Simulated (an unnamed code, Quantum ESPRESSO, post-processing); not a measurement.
# Tuning the work function of Rh(100), part 2 of 2

Wanted: work-function changes of Rh(100) along a row of adsorbates.

Quantum ESPRESSO 7.5; plane-wave DFT, PBEsol, GBRV ultrasoft pseudopotentials; geometry by the unnamed code with PAW datasets.

So far. Step 11 (Self-consistent run, Au overlayer): Inside the slab this potential holds the local part of the pseudopotentials, which can be repulsive at the nuclei; only its value in the vacuum has a meaning of its own. Step 12 (Projected density of states, Au overlayer): The atomic orbitals miss 0.1 % of the occupied states; for empty states the projections can miss much more.

## 13. Geometry from the unnamed code, Pd overlayer

Level of this step: plane-wave DFT, PBE, unnamed-code PAW (unnamed code).

System of this step: Rh(100), 5 layers, one monolayer of Pd on hollow sites. The cell holds 6 atoms: 5 Rh and 1 Pd. Its edges and angles: a = 2.687 Å, b = 2.687 Å, c = 26.600 Å, α = 90.0°, β = 90.0°, γ = 90.0°. It derives from Rh. Vacuum lies along c.

input.yaml reads:

```yaml
crystal:
  lattice:
    - [2.6870057685, 0.0, 0.0]
    - [0.0, 2.6870057685, 0.0]
    - [0.0, 0.0, 26.6]
  atoms:
    - { symbol: Rh, position: [0.0, 0.0, 0.3120300752] }
    - { symbol: Rh, position: [0.5, 0.5, 0.3834586466] }
    - { symbol: Rh, position: [0.0, 0.0, 0.454887218] }
    - { symbol: Rh, position: [0.5, 0.5, 0.5263157895] }
    - { symbol: Rh, position: [0.0, 0.0, 0.5977443609] }
    - { symbol: Pd, position: [0.5, 0.5, 0.6755748058] }
kpoints:
  mp_grid: { grid: [10, 10, 1] }
hamiltonian:
  xc: pbe
scf:
  occupations: { method: fermi_dirac, width: 0.1 }
  convergence: { dr2_threshold: 1.0e-08 }
efield:
  axis: 3
  dipole_correction: true
  ramp_position: 0.97
  ramp_width: 0.04
relax:
  f_tol: 0.01
  constraints: [{ sites: [0, 1, 2] }]
output:
  write_potential: true
  write_density: true
  volumetric_format: npy
```

Run with:

```sh
> dft run input.yaml --threads 4 --pin off --max-ram 8192MiB --backend cpu --events-out ev --progress --plain --runs-dir out
```

Wall time 31 s (4 threads of Arm Neoverse V1, shared host); peak memory 0.61 GiB; 2 min of CPU time.

Relaxation path:

```tsv
step	energy less that of the first step (eV)	largest force component (eV/Å)
1	0.0000	0.4995
2	-0.0187	0.4373
3	-0.0345	0.0481
4	-0.0346	0.0045
```

The atoms that moved most (Å):

```tsv
atom	dx	dy	dz	length
Rh4	0.000	0.000	0.056	0.056
Pd6	0.000	0.000	-0.050	0.050
Rh5	0.000	0.000	0.043	0.043
```

Final coordinates:

```cif
data_structure
_symmetry_space_group_name_H-M 'P 1'
_symmetry_Int_Tables_number 1
_cell_length_a 2.6870
_cell_length_b 2.6870
_cell_length_c 26.6000
_cell_angle_alpha 90.000
_cell_angle_beta 90.000
_cell_angle_gamma 90.000
_cell_volume 192.05
loop_
_atom_site_label
_atom_site_type_symbol
_atom_site_fract_x
_atom_site_fract_y
_atom_site_fract_z
_atom_site_occupancy
Rh1 Rh 0.00000 0.00000 0.31203 1
Rh2 Rh 0.50000 0.50000 0.38346 1
Rh3 Rh 0.00000 0.00000 0.45489 1
Rh4 Rh 0.50000 0.50000 0.52844 1
Rh5 Rh 0.00000 0.00000 0.59937 1
Pd6 Pd 0.50000 0.50000 0.67369 1
```

The relaxation lowers the energy by 6 meV an atom. Held were the atoms numbered 1, 2 and 3; the forces quoted are those on the free ones.

Read from the output:

```
free energy                     : -38985.5976 eV
energy at zero smearing         : -38985.4394 eV
smearing term TS                : 0.3164 eV
Fermi energy                    : 6.714 eV
work function of the upper face : 4.976 eV
work function of the lower face : 5.073 eV
dipole along the normal         : 0.003890 e·Å
```

## 14. SCF with pw.x, Pd overlayer

Level of this step: plane-wave DFT, PBEsol, GBRV ultrasoft pseudopotentials (Quantum ESPRESSO 7.5).

Pd.esm.in reads:

```
&control
  prefix = 'Pd.esm'
  outdir = './out'
  pseudo_dir = './pseudo'
  calculation = 'scf'
  tprnfor = .true.
/
&system
  ibrav = 0
  nat = 6
  ntyp = 2
  ecutwfc = 40
  ecutrho = 200
  occupations = 'smearing'
  smearing = 'mv'
  degauss = 0.02
  assume_isolated = 'esm'
  esm_bc = 'bc1'
/
&electrons
  conv_thr = 1e-07
  mixing_beta = 0.4
  electron_maxstep = 120
  mixing_mode = 'local-TF'
/
ATOMIC_SPECIES
  Rh  102.9055  rh_pbesol_v1.4.uspp.F.UPF
  Pd  106.4200  pd_pbesol_v1.4.uspp.F.UPF
CELL_PARAMETERS angstrom
  2.68700576850000 0.00000000000000 0.00000000000000
  0.00000000000000 2.68700576850000 0.00000000000000
  0.00000000000000 0.00000000000000 26.60000000000000
ATOMIC_POSITIONS crystal
  Rh  0.000000000000 0.000000000000 -0.180831210301
  Rh  0.500000000000 0.500000000000 -0.109402638901
  Rh  0.000000000000 0.000000000000 -0.037974067501
  Rh  0.500000000000 0.500000000000 0.035578328785
  Rh  -0.000000000000 0.000000000000 0.106509218895
  Pd  0.500000000000 0.500000000000 0.180831210301
K_POINTS automatic
  10 10 1 0 0 0
```

Run with:

```sh
> OMP_NUM_THREADS=1 mpirun -n 4 pw.x -nk 4 -in Pd.esm.in > Pd.esm.out
```

This step gave:

- free energy: -14344.0896 eV
- Fermi energy: -5.163 eV
- vacuum line at the lower end of the cell, over the Fermi level: 5.210 eV
- vacuum line at the upper end of the cell, over the Fermi level: 5.117 eV

The potential energy, planar mean oscillates, so the rows of the table below give means over windows of 1.94 Å about each position, cut where the curve ends. Its maxima inside the range that stand out by 2 % of the span (Å: eV): -3.9: -2.85, -2.0: -3.21, 0.0: -2.48, 1.9: -3.29, 3.9: -1.68. Its minima: -4.8: -15.5, -2.9: -15.9, -1.0: -15.9, 1.0: -15.9, 2.9: -15.7, 4.8: -10.5.

Electrostatic potential energy of an electron; zero at the Fermi level. Potential energy, planar mean against z; means over each step:

```tsv
z (Å)	potential energy, planar mean (eV)
-12.33	5.21
-10.39	5.21
-8.45	5.20
-6.51	3.61
-4.57	-9.29
-2.63	-9.75
-0.69	-9.54
1.25	-9.83
3.19	-9.10
5.13	-5.17
7.07	4.83
9.01	5.11
10.95	5.12
12.89	5.12
```

The covered face stands at 5.12 eV against 5.25 eV when clean.

Inside the slab this potential holds the local part of the pseudopotentials, which can be repulsive at the nuclei; only its value in the vacuum has a meaning of its own.

## 15. Projections on atomic orbitals, Pd overlayer

Pd.pdos.in reads:

```
&projwfc
  prefix = 'Pd.esm'
  outdir = './out'
  filpdos = 'Pd.pdos'
  Emin = -13.163
  Emax = -1.163
  DeltaE = 0.1
  ngauss = 0
  degauss = 0.01
/
```

Run with:

```sh
> OMP_NUM_THREADS=1 mpirun -n 4 projwfc.x -in Pd.pdos.in > Pd.pdos.out
```

Numbers from this step:

| Property | Result |
| --- | --- |
| spilling of the projection | 8.00e-4 |

Projected DOS an atom over height of the atomic layer and energy from the Fermi level. Columns are the atomic layers from the bottom up.

Ten even steps from '_' (0.00 states/eV) to '@' (2.81 states/eV), each cell a mean:
```
------::::..
****##****::
##++==++##==
%%++----++++
%%==**==**%%
**======--%%
##====++==@@
##========%%
**********%%
++**%%%%**##
======++==++
==++====++**
==++--====++
==**====**++
--##++****::
..**####++..
__--====::__
____________
____________
____________
____________
____________
```
Columns: height of the atomic layer (Å) from -4.81 to 4.81; rows upwards: energy from the Fermi level (eV) from -8.00 to 1.00.

The atomic orbitals miss 0.1 % of the occupied states; for empty states the projections can miss much more.

## 16. The series side by side

Against the clean face, with Pauling's electronegativity for orientation:

```tsv
overlayer	electronegativity	height over the top plane (Å)	change of work function (eV)	step from the unnamed code's dipole (eV)
Ag	1.93	2.17	-0.59	-0.61
Au	2.54	2.18	+0.14	+0.11
Pd	2.2	1.98	-0.13	-0.12
```

All levels:

```tsv
level	covered face (eV)	bare face (eV)	unnamed code, covered face (eV)	dipole by the unnamed code (e Å)
clean	5.25	5.217	5.082	-0.001068
Cu	-	-	4.449	0.02517
Ag	4.658	5.218	4.489	0.02327
Au	5.391	5.22	5.206	-0.005328
Pd	5.117	5.21	4.976	0.00389
```

## 17. A check by hand

Under Ag the faces differ by -0.56 eV. By the Helmholtz relation p = −Δφ A/180.95 = +0.0223 e Å a cell, or +0.11 D; the unnamed code's dipole is +0.0233 e Å.

## 18. What came out

- work function of the clean face: 5.25 eV
- change under Ag: -0.59 eV
- change under Au: +0.14 eV
- change under Pd: -0.13 eV

On a clean face of 5.25 eV the changes run from -0.59 eV (Ag) to +0.14 eV (Au) (PBEsol, GBRV ultrasoft). The changes follow electronegativity: the more electronegative the overlayer, the higher the work function. Of 4 overlayers planned, 3 are shown; the others were not run or did not converge. The bare face moves by 0.01 eV over the row; it should not move at all, so the changes above are uncertain by about as much. Full 1×1 monolayers on one site are model structures; at this coverage neighbours depolarise each other, and real layers may take other sites or reconstruct. The upper layers were relaxed under PBE at the tabulated lattice constant. Spin-orbit coupling is left out; depending on the atoms that carry the levels of interest, it can split and shift them by tenths of an eV to an eV or more.

Comparison with the measured values:

```
                             quantity  measured  PBEsol, GBRV ultrasoft, clean
work function (clean (100) face) (eV)       5.3                5.25 (-0.05 eV)
```

Measured values from arxiv:1902.07811 (2019).

Verdict: The work function is off by -0.05 eV: good agreement. The grades are ours: good and fair within 3 and 7 % for the work function. Other measurements of the same face can differ from the value quoted by 0.1 to 0.2 eV.

[Logs are printed without paths, hosts, clocks, repeated set-up lines and the standing remarks that a program may print on its own settings, such as how far it seeks lower states.]

[Hosts, paths, dates, database ids (printed as entryN), source tags and the programs' standing remarks are cut or masked in the printed files.]

[Maps of the electrostatic potential energy from the unnamed code leave out the sawtooth potential of an applied field or a dipole correction, so their vacuum need not be flat; planar profiles and work functions include it.]
